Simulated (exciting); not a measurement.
Consider Li2ZrN2, space group P-3m1.

```
Zr N Li
1.0
     3.27831    0.00000    0.00000
    -1.63915    2.83910    0.00000
     0.00000    0.00000    5.43381
Zr N Li
1 2 2
Direct
  0.00000 0.00000 0.00000
  0.33333 0.66667 0.22310
  0.66667 0.33333 0.77690
  0.33333 0.66667 0.61643
  0.66667 0.33333 0.38357
```

Absorber: atom 1, with 6 N at 2.25 Å (octahedral, site symmetry -3m). Method: exciting, all-electron LAPW+lo, LDA, exchange and screened direct term (singlet BSE), 5×5×2 shifted k points, 25 conduction bands, |G+q| up to 3 bohr⁻¹ (2 in the exchange term), full RPA screening with nempty = 47, Lorentzian half width 0.79 eV.

Q: What does the Zr L₃ spectrum look like, and is there a bound core exciton?

Bound core exciton? Yes on this mesh: the first bright state (over 5 % of the brightest) lies at -1.46 eV from the Kohn–Sham onset. Maxima (height): -1.4 eV (1.00), 1.8 eV (0.77) and 11.0 eV (0.14).

Energy from the Kohn–Sham onset, core level to the lowest empty state found on the meshes used; Im ε in relative units:

| E (eV) | Im ε |
| --- | --- |
| -7.5 | 0.02 |
| -7.0 | 0.03 |
| -6.5 | 0.03 |
| -6.0 | 0.04 |
| -5.5 | 0.05 |
| -5.0 | 0.06 |
| -4.5 | 0.08 |
| -4.0 | 0.10 |
| -3.5 | 0.14 |
| -3.0 | 0.21 |
| -2.5 | 0.35 |
| -2.0 | 0.63 |
| -1.5 | 0.97 |
| -1.0 | 0.86 |
| -0.5 | 0.60 |
| 0.0 | 0.53 |
| 0.5 | 0.56 |
| 1.0 | 0.66 |
| 1.5 | 0.74 |
| 2.0 | 0.75 |
| 2.5 | 0.58 |
| 3.0 | 0.39 |
| 3.5 | 0.29 |
| 4.0 | 0.22 |
| 4.5 | 0.17 |
| 5.0 | 0.14 |
| 5.5 | 0.12 |
| 6.0 | 0.10 |
| 6.5 | 0.09 |
| 7.0 | 0.09 |
| 7.5 | 0.09 |
| 8.0 | 0.09 |
| 8.5 | 0.10 |
| 9.0 | 0.11 |
| 9.5 | 0.12 |
| 10.0 | 0.13 |
| 10.5 | 0.14 |
| 11.0 | 0.14 |
| 11.5 | 0.13 |
| 12.0 | 0.11 |
| 12.5 | 0.10 |
| 13.0 | 0.10 |
| 13.5 | 0.11 |
| 14.0 | 0.11 |
| 14.5 | 0.11 |
| 15.0 | 0.11 |
| 15.5 | 0.09 |
| 16.0 | 0.08 |
| 16.5 | 0.06 |
| 17.0 | 0.06 |
| 17.5 | 0.06 |
| 18.0 | 0.06 |
| 18.5 | 0.06 |
| 19.0 | 0.07 |
| 19.5 | 0.07 |
| 20.0 | 0.07 |
| 20.5 | 0.07 |
| 21.0 | 0.07 |
| 21.5 | 0.07 |
| 22.0 | 0.07 |

A mesh of 50 points doesn't converge binding energies, and fine structure above the first lines is partly noise of the mesh. Exchange and the short-range direct term aren't converged in the kernel cutoff. The zero comes from the shifted mesh, which comes near the band minimum without meeting it. The conduction states carry no spin here, so the exchange coupling to the spinor core hole is only partly held. This core level is treated alone, with no coupling to its spin–orbit partner. The structure is a Materials Project entry, computed there, and may be a hypothetical form.

Measured cost of this study's runs, whether or not they are used above (exciting, LDA, LAPW, Li2ZrN2, 5 atoms), all on 2 MPI ranks of Arm Neoverse V1, shared host:

| run | k-mesh | empty bands | runs | wall time |
| --- | --- | --- | --- | --- |
| SCF | 5×5×3 | – | 2 | 32 to 34 s each |
| core-level BSE | 5×5×2 | 25 | 1 | 15 min |

Each time is that of one step. Some steps read the files of earlier runs, which need not all be listed here.

[Banner, clock and machine lines of the logs are left out without a mark of their own.]

[Logs are printed without paths, hosts, clocks, repeated set-up lines and the standing remarks that a program may print on its own settings, such as how far it seeks lower states.]

[Hosts, paths, dates, database ids (printed as entryN), source tags and the programs' standing remarks are cut or masked in the printed files.]
